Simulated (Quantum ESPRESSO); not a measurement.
# KCl (Sylvite): heat capacity C_V against temperature, fitted and tested on a withheld row

System: KCl (Sylvite), 1 K and 1 Cl in the cell, space group Fm-3m. Cell as run: a = 4.511, b = 4.511, c = 4.511 Å, angles 60.0, 60.0, 60.0°, 2 atoms. From the study “KCl (Sylvite): from the cell to the phonon bands”.

Method: DFT PBE, scalar-relativistic, plane waves, PseudoDojo norm-conserving pseudopotentials (Quantum ESPRESSO 7.5). Settings shared by all rows: cutoff 81 Ry, 8×8×8 k-mesh, fixed occupations, 4×4×4 q-mesh, acoustic sum rule “simple”, DOS mesh 12×12×12. These are harmonic frequencies at zero temperature: anharmonic shifts and linewidths and thermal expansion are left out.

Harmonic thermodynamic functions per atom, summed over the density of states scaled to three modes an atom; melting is ignored.

Results; the value marked ? is withheld:

| temperature (K) | heat capacity C_V (J/mol-atom/K) |
| --- | --- |
| 0 | 0.00 |
| 50 | 12.28 |
| 100 | 20.36 |
| 200 | 23.66 |
| 300 | ? |
| 400 | 24.61 |
| 500 | 24.73 |
| 600 | 24.80 |
| 700 | 24.84 |
| 800 | 24.86 |
| 900 | 24.88 |
| 1000 | 24.89 |

Q: What heat capacity C_V should the row at temperature = 300 K hold? Fit a suitable law to the other rows.

**Law.** At high temperature the harmonic heat capacity approaches 3R as C_V = 3R (1 − Θ²/20T² + b/T⁴), a parabola in 1/T², with Θ the second-moment Debye temperature. Only rows above 0.85 × 3R are used. In symbols, C_V = c0 + c1 w + c2 w², w = 10⁴/T², with heat capacity C_V in J/mol-atom/K.

**Fit.** Least squares on 8 rows gives c0 = 24.947, c1 = -5.4456 and c2 = 1.1898.

```csv
temperature (K),w,computed,fit,computed − fit
200,0.25,23.66,23.660,0.000
400,0.0625,24.61,24.611,-0.001
500,0.04,24.73,24.731,-0.001
600,0.027778,24.80,24.797,0.003
700,0.020408,24.84,24.836,0.004
800,0.015625,24.86,24.862,-0.002
900,0.012346,24.88,24.880,0.000
1000,0.01,24.89,24.893,-0.003
```

The intercept, 24.95, stands against 3R = 24.94 J/(mol K). From the linear term, Θ = √(−20 × 10⁴ c1 / c0) = 209 K.

**Prediction.** At temperature = 300 K, w = 0.11111, so the law predicts 24.357 J/mol-atom/K. The computed value is 24.36 J/mol-atom/K, within one unit of its last digit of the prediction. The row lies between fitted rows, so this is an interpolation. The miss is of the size of the rounding of the printed values.

Measured cost of this study's runs, whether or not they are used above (PBE, KCl, 2 atoms, k-mesh 8×8×8, cutoff 81 Ry), on shared hosts:

| program | run | q-mesh | hardware | wall time |
| --- | --- | --- | --- | --- |
| Quantum ESPRESSO's pw.x | SCF | – | 4 MPI ranks of Intel Xeon Platinum 8581C at 2.10GHz (Emerald Rapids) | 8.3 s |
| Quantum ESPRESSO's ph.x | phonons by linear response | 4×4×4 | 4 MPI ranks of Intel Xeon Platinum 8581C at 2.10GHz (Emerald Rapids) | 44 min |
| Quantum ESPRESSO's matdyn.x | phonon density of states | 4×4×4 | 1 thread of Intel Xeon Platinum 8581C at 2.10GHz (Emerald Rapids) | 3.5 s |

Each time is that of one step. Some steps read the files of earlier runs, which need not all be listed here.

[Host names and launcher messages were left out of these logs when they were recorded.]

[Logs are printed without paths, hosts, clocks, repeated set-up lines and the standing remarks that a program may print on its own settings, such as how far it seeks lower states.]

[Hosts, paths, dates, database ids (printed as entryN), source tags and the programs' standing remarks are cut or masked in the printed files.]
